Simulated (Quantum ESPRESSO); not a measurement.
```xyz
5
Lattice="4.154 0.000 0.000 0.000 4.154 0.000 0.000 0.000 18.891" Properties=species:S:1:pos:R:3 subject="Angle-resolved view of monolayer ZrF4" method="DFT, PBEsol, plane waves, ultrasoft GBRV pseudopotentials, scalar-relativistic" program="Quantum ESPRESSO 7.5" settings_of_one_run="cutoff 544.2 eV, 6×6×1 k-mesh, fd occupations, smearing width 0.02 eV, gbrv-pbesol-1.5, 29 bands, photon energies (21.2, 60, 1253.6, 1486.7, 8047.8) eV, gaussian fwhm 0.3 eV, lorentzian fwhm at zero 0.1 eV, sample temperature 300 K, light unpolarised, analyser angle 90 deg from the beam (unpolarised) or the polarisation (linear), emission gaussian fwhm 0.5 eV, DOS method Gaussian" notes="At 1486.7 eV the valence spectrum has its highest listed peaks within 13 eV at 0.5 eV (F 2p), 2.0 eV (F 2p), 3.1 eV (F 2p) and 4.7 eV (mixed, F 2p leading), and the deeper Zr 4p line at 25.5 eV is higher still (without the spin–orbit splitting that a measurement shows). The affinity uses the Kohn–Sham gap, which is too small, so the true affinity is lower and the true ionisation potential usually higher." ionisation_potential="10.45 eV" electron_affinity_kohn_sham="5.88 eV"
F     0.000    0.000   11.357
Zr    0.000    0.000    9.446
F     0.000    2.077    9.446
F     2.077    0.000    9.446
F     0.000    0.000    7.535
```

Wall times in the study that this comes from, which may hold more runs than are used here (ZrF4, 5 atoms, cutoff 544.2 eV), on shared hosts:

| program | run | level | k-mesh | hardware | wall time |
| --- | --- | --- | --- | --- | --- |
| Quantum ESPRESSO's pw.x | SCF | PBEsol | 6×6×2 | 4 MPI ranks of Arm Neoverse V1 | 25 s |
| Quantum ESPRESSO's pw.x | cell relaxation | PBEsol+D3(BJ) | 6×6×1 | 4 MPI ranks of Arm Neoverse V1 | 3.6 min |
| Quantum ESPRESSO's pw.x | SCF | PBEsol | 6×6×1 | 4 MPI ranks of Arm Neoverse V1 | 26 s |
| Quantum ESPRESSO's pp.x and average.x | post-processing | PBEsol | 6×6×1 | 1 thread of Arm Neoverse V1 | 1.9 s |
| Quantum ESPRESSO's projwfc.x | projections | PBEsol | 6×6×1 | 4 MPI ranks of Arm Neoverse V1 | 1 s |
| Quantum ESPRESSO's pw.x | bands at fixed density | PBEsol | – | 4 MPI ranks of Arm Neoverse V1 | 28 s |

Each time is that of one step. Some steps read the files of earlier runs, which need not all be listed here.

[Logs are printed without paths, hosts, clocks, repeated set-up lines and the standing remarks that a program may print on its own settings, such as how far it seeks lower states.]

[Hosts, paths, dates, database ids (printed as entryN), source tags and the programs' standing remarks are cut or masked in the printed files.]

[Maps of the electrostatic potential energy from the unnamed code leave out the sawtooth potential of an applied field or a dipole correction, so their vacuum need not be flat; work functions include it.]
